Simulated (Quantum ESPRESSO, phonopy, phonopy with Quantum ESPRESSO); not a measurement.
Records of electronic-structure calculations.

SrO (Fm-3m): phonons against volume. Symmetry: Fm-3m, No. 225, cubic system. Conventional cell: a = 5.066 Å, b = 5.066 Å, c = 5.066 Å, α = 90.00°, β = 90.00°, γ = 90.00°. Nearest to Sr lie 6 O at 2.53 Å. O has 6 Sr at 2.53 Å nearest. Farther neighbours and most contacts between anions are not listed. The calculation used DFT LDA, scalar-relativistic, plane waves, GBRV ultrasoft pseudopotentials in Quantum ESPRESSO 7.5, phonopy with Quantum ESPRESSO 4.10.0 / 7.5 and phonopy 4.10.0, with cutoff 45 Ry, 6×6×6 k-mesh, fixed occupations, 2×2×2 supercell, supercell k mesh 3×3×3, displacement 0.02 Å in one of its runs. The volume expansion coefficient at 300 K is 37.94 1e-6/K, the isothermal bulk modulus at 300 K is 96.68 GPa and the C_P at 300 K is 22.86 J/mol-atom/K. The Grüneisen parameter at 300 K is 1.623 and the mean mode Grüneisen parameter at 300 K is 1.56. Near room temperature SrO expands by 37.9 × 10⁻⁶/K in volume by LDA, with C_P = 22.9 J/(mol K) per mole of atoms and B_T = 96.7 GPa. The q-mesh is coarse, and the expansion can converge slowly with it. The database entry behind the starting cell differs from later determinations by our own check (about 0.5 % short).

```
Sr O
1.0
     0.00000    2.53279    2.53279
     2.53279    0.00000    2.53279
     2.53279    2.53279    0.00000
Sr O
1 1
Direct
  0.50000 0.50000 0.50000
  0.00000 0.00000 0.00000
```

Measured cost of this study's runs, whether or not they are used above (LDA, SrO, cutoff 45 Ry), on shared hosts:

| program | run | atoms | k-mesh | supercell | hardware | runs | wall time |
| --- | --- | --- | --- | --- | --- | --- | --- |
| Quantum ESPRESSO's pw.x | SCF | 2 | 6×6×6 | – | 4 MPI ranks of Intel Xeon 6975P-C (Granite Rapids) | 1 | 2.3 s |
| Quantum ESPRESSO's pw.x | cell relaxation | 2 | 8×8×8 | – | 4 MPI ranks of Intel Xeon 6975P-C (Granite Rapids) | 1 | 9.1 s |
| Quantum ESPRESSO's pw.x | SCF | 2 | 8×8×8 | – | 4 MPI ranks of Intel Xeon 6975P-C (Granite Rapids) | 6 | 3.4 to 4.2 s each |
| Quantum ESPRESSO's ph.x | phonons by linear response | 2 | 8×8×8 | – | 4 MPI ranks of Intel Xeon 6975P-C (Granite Rapids) | 6 | 22 to 24 s each |
| Quantum ESPRESSO's pw.x | SCF | 16 in the unit cell | 3×3×3 | 2×2×2 | 2 MPI ranks of Intel Xeon 6975P-C (Granite Rapids) | 7 | 72 to 82 s each |

Each time is that of one step. Some steps read the files of earlier runs, which need not all be listed here.

[Logs are printed without paths, hosts, clocks, repeated set-up lines and the standing remarks that a program may print on its own settings, such as how far it seeks lower states.]

[Hosts, paths, dates, database ids (printed as entryN), source tags and the programs' standing remarks are cut or masked in the printed files.]

[A step with changed settings may run another functional than the one named; its input shows which.]
